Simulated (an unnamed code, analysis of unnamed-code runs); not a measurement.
# Charge state +1 of F_O in LaVO4 (I4_1/amd), part 2 of 2

Aim: the structure, spin and electronic states of F_O in LaVO4 (I4_1/amd) with charge +1. The model is a cell of 48 host atoms with 1 O taken out and 1 F put in.

unnamed code; plane-wave PAW DFT, PBEsol; relaxation and single points of a defect supercell at fixed charge in a uniform background.

So far: Set-up; Relaxation, PBEsol.

### Step 3. Single point

Level of this step: plane-wave PAW DFT, PBEsol; single point of a charged defect supercell on the structure relaxed with PBEsol (unnamed code).

This run also reports how far each state near the gap is spread.

qp1.point/input.yaml

```yaml
crystal:
  checkpoint: "../qp1.relax_smeared.run"
  host: checkpoint
total_charge: 1
basis:
  ecutwfc: 420
  xc_grid: 2
hamiltonian:
  xc: pbesol
kpoints:
  mp_grid: { grid: [1, 1, 1] }
scf:
  occupations: { method: fermi_dirac, width: 0.01 }
  max_iter: 100
output:
  forces: true
  eigenvalues: true
  charged_corrections:
    epsilon: [3.93, 3.93, 4.89]
    static_epsilon: [10.91, 10.91, 15.55]
    defect_position: [0.620251, 0.297739, 0.702261]
  eigenstates: { localisation: true }
  populations: true
  band_densities: [{ bands: [v1, v1] }, { bands: [c1, c1] }]
  write_density: true
  write_potential: true
  volumetric_format: npy
checkpoint:
  read: "../qp1.relax_smeared.run"
  write: "../qp1.point.run"
  compress: false
  write_wavefunctions: false
  write_every: 100000
```

Run with:

```
> dft run input.yaml --threads 4 --pin off --max-ram 7536MiB --backend cpu --events-out ev --progress --plain --runs-dir out
```

Numbers of over 12 decimals in the logs are rounded to 6 here.

The program printed:

```text
[...]
crystal.checkpoint: the structure is that of <dir>, a `relax` run, at its step 9: its result, under pbesol at a charge of 1 e; 48 atoms read, 0 with a starting moment; crystal.structure_sha256 for this input is
La: projections on atomic orbitals take those of the free atom [Kr 4d10] 4f0 5s2 5p6 5d1 6s2, of charge +0.00 (hamiltonian.pseudopotentials.projection_atoms); the dataset's partial waves leave at most 1.9e-5 of an orbital's norm unspanned inside its sphere
[...]
Crystal: 48 atoms, lattice volume = 716.706 Å³
Basis set: ecut = 420 eV, 14005 PW (Γ), exchange–correlation on 144×144×144 points (8 copies of the dense FFT grid, shifted against one another)
Bands: 240, of which v1, the nominal top of the filled ones, is band 192 counted from 1 (191 counted from 0)
Symmetry: 1 space group operations
[...]
k-points: 1
[...]
Stability of the state it starts from, as read at its close in the unpolarized treatment: not read negative (Ritz values of 1 − χ₀K, real part plus size of imaginary part, from 1.1 to 1.3, by its mixing steps under no symmetry)
[...]
SCF iter   1: F=—  HF=-90633.749839 eV  |F-HF|=—  |Δ(HF+E_count)|=         —  Δρ=2.24e-6  dr2=3.43e-8  ethr=2.82e-11  ⟨swp⟩=5.0  Hψ=601  notcnv=0
[...]
SCF iter   2: F=-90633.749839 eV  HF=-90633.749839 eV  |F-HF|=7.25e-9  |Δ(HF+E_count)|=   1.02e-8  Δρ=1.30e-6  dr2=1.69e-8  ethr=8.93e-12  ⟨swp⟩=8.0  Hψ=1373  notcnv=0
SCF 1 converged in 2 iterations: F = -90633.749839 eV  dr2 = 1.69e-8
[...]
SCF converged after 2 iterations
Free energy (F): -90633.749839 eV
[...]
Internal energy: -90633.749839 eV  (E = F + TS)
E sigma→0 (E₀):  -90633.749839 eV
Fermi energy:    7.356735 eV
[...]
--- Forces (eV/Å), atoms counted from 1 ---
  atom   1  La     0.00016025     0.00262055     0.00199915
  atom   2  La     0.00095476    -0.00034257     0.00050516
  atom   3  La     0.00013874    -0.00545899    -0.00086643
  [... 4 atoms left out ...]
  atom   8  La    -0.00026103     0.00370207     0.00565439
  [... 2 atoms left out ...]
  atom  11  V     -0.00020859     0.00476898    -0.00417112
  [... 8 atoms left out ...]
  atom  20  O     -0.00001386    -0.00073243     0.00079871
  [... 2 atoms left out ...]
  atom  23  O      0.00036457    -0.00240542     0.00494955
  [... 2 atoms left out ...]
  atom  26  O     -0.00055828    -0.00207720     0.00490817
  [... 9 atoms left out ...]
  atom  36  O      0.00189843    -0.00021774     0.00175905
  [... 2 atoms left out ...]
  atom  39  F      0.00019777    -0.00164163    -0.00442083
  [... 4 atoms left out ...]
  atom  44  O     -0.00022242     0.00060705     0.00055785
  [... 2 atoms left out ...]
  atom  47  O     -0.00207094    -0.00006621     0.00210465
  [... 1 atom left out ...]
  max |Σ_I F_I| component: 5.46e-5 eV/Å
[...]
F Makov-Payne    = n/a  (the rows are of the electrons' constant alone; dft place-levels tells what screens the charge)
[...]
--- Band table (eV) ---
[...]
--- Löwdin populations: 48 sites ---
  site symbol       q [e]
     0     La      9.9932
     1     La      9.9968
     2     La      9.9892
  [... 4 atoms left out ...]
     7     La      9.9861
  [... 2 atoms left out ...]
    10      V     11.6164
  [... 8 atoms left out ...]
    19      O      6.5462
  [... 2 atoms left out ...]
    22      O      6.4695
  [... 2 atoms left out ...]
    25      O      6.4696
  [... 9 atoms left out ...]
    35      O      6.5443
  [... 2 atoms left out ...]
    38      F      7.3709
  [... 4 atoms left out ...]
    43      O      6.4911
  [... 2 atoms left out ...]
    46      O      6.5442
  [... 1 atom left out ...]
  spilling = 0.002966 (of n_electrons = 384.000000)
--- Band densities, each state counted as filled ---
  window                                       electrons  max residual (eV)  cut levels
  bands: [v1, v1]                               2.000000             2.5e-9           0
  bands: [c1, c1]                               2.000000             3.8e-5           0
```

Elapsed: 4 s, on 4 threads of Arm Neoverse V2, shared host; peak memory 0.92 GiB.

From eigenstates.tsv, first k-point; energies on the run's zero. The participation number counts the atoms that a state is spread over, of 48; bands count from 0.

```csv
spin,band,energy (eV),occupation,participation,largest share on,share
both,186,5.656,2.00,11.2,O29,0.12
both,187,5.689,2.00,10.7,O34,0.12
both,188,5.709,2.00,9.9,O22,0.14
both,189,5.720,2.00,10.0,O38,0.13
both,190,5.766,2.00,10.4,O41,0.11
both,191,5.915,2.00,28.1,O20,0.06
both,192,8.798,0.00,4.7,V11,0.44
both,193,8.982,0.00,2.3,V11,0.64
both,194,9.238,0.00,10.6,V11,0.20
both,195,9.634,0.00,3.5,V11,0.52
both,196,9.673,0.00,4.2,V9,0.47
```

Under PBEsol at the zone centre alone, the highest filled state is spread over 28 of 48 atoms, and the lowest empty one, 2.88 eV above it, is spread over 5 of 48 atoms.

Valence electrons by atom (Löwdin), nearest atoms first, with the excess over far atoms of the same element, which can also hold differences between inequivalent host sites (the log counts sites from 0):

```
atom  distance from the centre (Å)  electrons  excess
 F39                          0.05      7.371       -
 V11                          1.79     11.616  -0.040
 La3                          2.57      9.989  -0.006
 La8                          2.60      9.986  -0.009
 O44                          2.62      6.491  -0.036
 O20                          2.87      6.546   0.019
 O23                          2.90      6.470  -0.058
 O26                          2.90      6.470  -0.058
```

Smooth density of the highest filled band in the ac plane at fractional y = 0.298, through the centre, with atoms of La and V and O and F within 0.45 Å of it.

Ten steps, logarithmic in the rise over the least value, from '_' (0.00 × 1e-2 Å⁻³) to '@' (9.32 × 1e-2 Å⁻³), each cell a mean:
```
______________________________________________......____
________________________________________________________
....__________....____________________________________..
----::______..::::....______________________________..--
****++::______::--::..______________________________..==
**@@%%++..______..::..__________....__________________--
::****==..______________________::--____________________
__..----::________________________--::__________________
__..::--::..____..::__..::..______....__________________
______....______::==++==::::..__________________________
________________::==##%%**::::..________________________
__________________::++##**--__....______________......__
____________________::--==--______........______..::::::
..______________________......______::--::::..__..::----
::..________________________________..==++==::..__....::
____________________......____________--****==::________
__________________....------..______..__--++==--..______
____________________..--++**==::______..__..::::..______
______________________..--**++::________________________
::====::________________::**@@%%==..____________________
--**##++--..____________::++@@@@##--____..::::::______..
::==****==::......________::++****==..____::==++--..____
__::--==--::..______________::----::..____..--====--____
____....::....__________________....________..----::..__
```
Columns run along a (9.9 Å), rows up along c (10.5 Å). Atoms in or near the plane, at fractional coordinates: La at (0.25, 0.25), V at (0.25, 0.75), O at (0.50, 0.17), O at (0.08, 0.75), F at (0.62, 0.70), O at (0.42, 0.58).

Smooth density of the lowest empty band in the ac plane at fractional y = 0.298, through the centre, with atoms of La and V and O and F within 0.45 Å of it.

Ten steps, logarithmic in the rise over the least value, from '0' (-0.08 × 1e-2 Å⁻³) to '9' (4.74 × 1e-2 Å⁻³), each cell a mean:
```
2222222334332222222222222222
2222222223322333322233332222
2222222222222455433333333322
2222234322222456643334443332
2224656642222234543333444333
2224799753222224652222344332
2222379831222224895222223222
2222236740222222599522223332
3222234653222223478642223444
3322222332222223345543332233
3332222222232223334433333322
2223222222233222333333333332
2223332222233222233332222332
2222333322223322222322222222
2222334332223332222222222222
2222234433323333222222222222
2233333443323333222222222222
2223433333222322222222233322
2222344322222222222222222222
2222223322222222222222203653
3222334443222222222222223786
4222334554322222222222233366
3222234455432222222222222323
2222223444432222222222222222
```
Columns run along a (9.9 Å), rows up along c (10.5 Å). Atoms in or near the plane, at fractional coordinates: La at (0.25, 0.25), V at (0.25, 0.75), O at (0.50, 0.17), O at (0.08, 0.75), F at (0.62, 0.70), O at (0.42, 0.58).

Valence density in the ac plane at fractional y = 0.298, through the centre, with atoms of La and V and O and F within 0.45 Å of it. It is the smooth field of the valence electrons, not physical close to the nuclei.

Values in units of 1e0 e/Å³, 13 rows by 16 columns, each cell a mean:
```
0.0 0.0 0.0 0.0 0.0 0.0 0.0 0.0 0.0 0.0 0.0 0.0 0.0 0.0 0.1 0.1
0.1 0.1 0.1 0.2 0.1 0.0 0.0 0.0 0.1 0.0 0.0 0.1 0.0 0.0 0.0 0.1
1.1 0.8 0.6 2.1 1.1 0.2 0.0 0.1 0.4 0.7 0.2 0.1 0.1 0.1 0.1 0.3
1.9 3.5 1.3 4.2 5.2 0.8 0.1 0.1 0.7 6.5 5.2 0.4 0.3 0.9 0.8 0.4
0.4 0.7 0.6 0.4 1.1 0.9 0.7 0.2 0.1 1.5 3.8 0.8 0.2 0.8 1.5 1.1
0.3 0.1 0.1 0.0 0.1 0.7 2.8 1.6 0.2 0.1 0.1 0.1 0.1 0.2 0.6 0.7
0.2 0.1 0.1 0.0 0.0 0.1 0.7 1.1 0.3 0.1 0.0 0.0 0.0 0.0 0.2 0.3
0.2 0.1 0.1 0.1 0.0 0.0 0.0 0.1 0.1 0.1 0.3 0.3 0.1 0.0 0.1 0.2
0.1 0.2 0.7 0.8 0.3 0.1 0.1 0.1 0.1 0.2 0.4 1.0 0.5 0.1 0.0 0.0
0.2 0.3 1.0 1.6 1.4 0.5 0.4 1.2 0.9 0.2 0.2 0.4 0.5 0.3 0.1 0.2
1.1 1.1 0.5 1.1 1.5 1.0 0.4 2.3 4.6 1.1 0.1 0.1 0.3 1.1 1.7 0.5
0.5 0.9 0.4 0.2 0.3 0.3 0.1 0.3 1.1 0.8 0.1 0.1 0.2 0.9 1.6 0.7
0.1 0.1 0.1 0.0 0.0 0.0 0.1 0.1 0.1 0.1 0.1 0.0 0.1 0.3 0.5 0.2
```
Columns run along a (9.9 Å), rows up along c (10.5 Å). Atoms in or near the plane, at fractional coordinates: La at (0.25, 0.25), V at (0.25, 0.75), O at (0.50, 0.17), O at (0.08, 0.75), F at (0.62, 0.70), O at (0.42, 0.58).

From the caveats of place-levels on the PBEsol run of this state at the zone centre alone, each cut to its opening words:

- charge +1: it parts from the run at its places by a charge that spreads by about 2.6 Å along one vector (1.4 Å or more is wide), by its potential at epsilon [3.93, 3.93, [...]
- charge +1: its only k-point is the zone centre, where a defect's energies can be off by tenths of an eV or more
- charge +1: the far atoms show a dipole or second moment of the defect's charge, for which the correction takes or leaves out 0.074 eV: further moments aren't read, and [...]
- charge +1: its displacements don't fall off away from the defect: farther atoms stand 0.01 Å off the host's places

### Step 4. Results

```json
{"charge": "+1", "total moment": "none, the run has no spin polarisation", "energy gained in the first finished relaxation of this state as set up": "1.59 eV, from the randomly displaced start", "largest displacement from the ideal sites": "0.12 Å", "neighbours of F39": "V 1.82, La 2.53, La 2.63, O 2.67, O 2.86, O 2.91, O 2.91 Å", "move of F39 off its site": "0.05 Å", "highest filled state at the first k-point": "spread over 28 of 48 atoms", "lowest empty state at the first k-point": "2.88 eV above it, spread over 5 of 48 atoms"}
```

**Reading.** At charge +1 the cell relaxes by 1.59 eV from its start (a figure that depends in part on that start) in its first finished relaxation; after the last one (PBEsol) atoms stand up to 0.12 Å from the ideal sites; at the first k-point the highest filled state is spread over 28 of 48 atoms and the lowest empty one lies 2.88 eV above it. place-levels (PBEsol) holds charge +1 at 0 μB, and puts (+1/0) at 2.64 eV above the valence top, with a gap of 3.04 eV. The energy fell by 1.586 eV from the randomly displaced start; against the sites as typed, La3 ends farthest off, by 0.12 Å, once the mean shift is taken out. Against a neutral run at the same places, place-levels reads the difference in charge as wide (2.57 Å where it is widest against the cell, wide from 1.41 Å); the carrier so read can be that of either run. Keep in mind: sampling at the zone centre alone can move energies of charged and open-shell states by tenths of an eV or more in cells of this size; PBEsol makes the gap too small and tends to spread out bound carriers; spin–orbit coupling, which can matter with heavy atoms, is left out.

[Logs are printed without paths, hosts, clocks, repeated set-up lines and the standing remarks that a program may print on its own settings, such as how far it seeks lower states.]

[Hosts, paths, dates, database ids (printed as entryN), source tags and the programs' standing remarks are cut or masked in the printed files.]

[A defect's name tells the site on which it was built; relaxed atoms can leave that site.]

[For some hosts the program warned that the k-mesh of the response run may be too coarse for force constants and the static dielectric constant; such warnings are not shown here.]
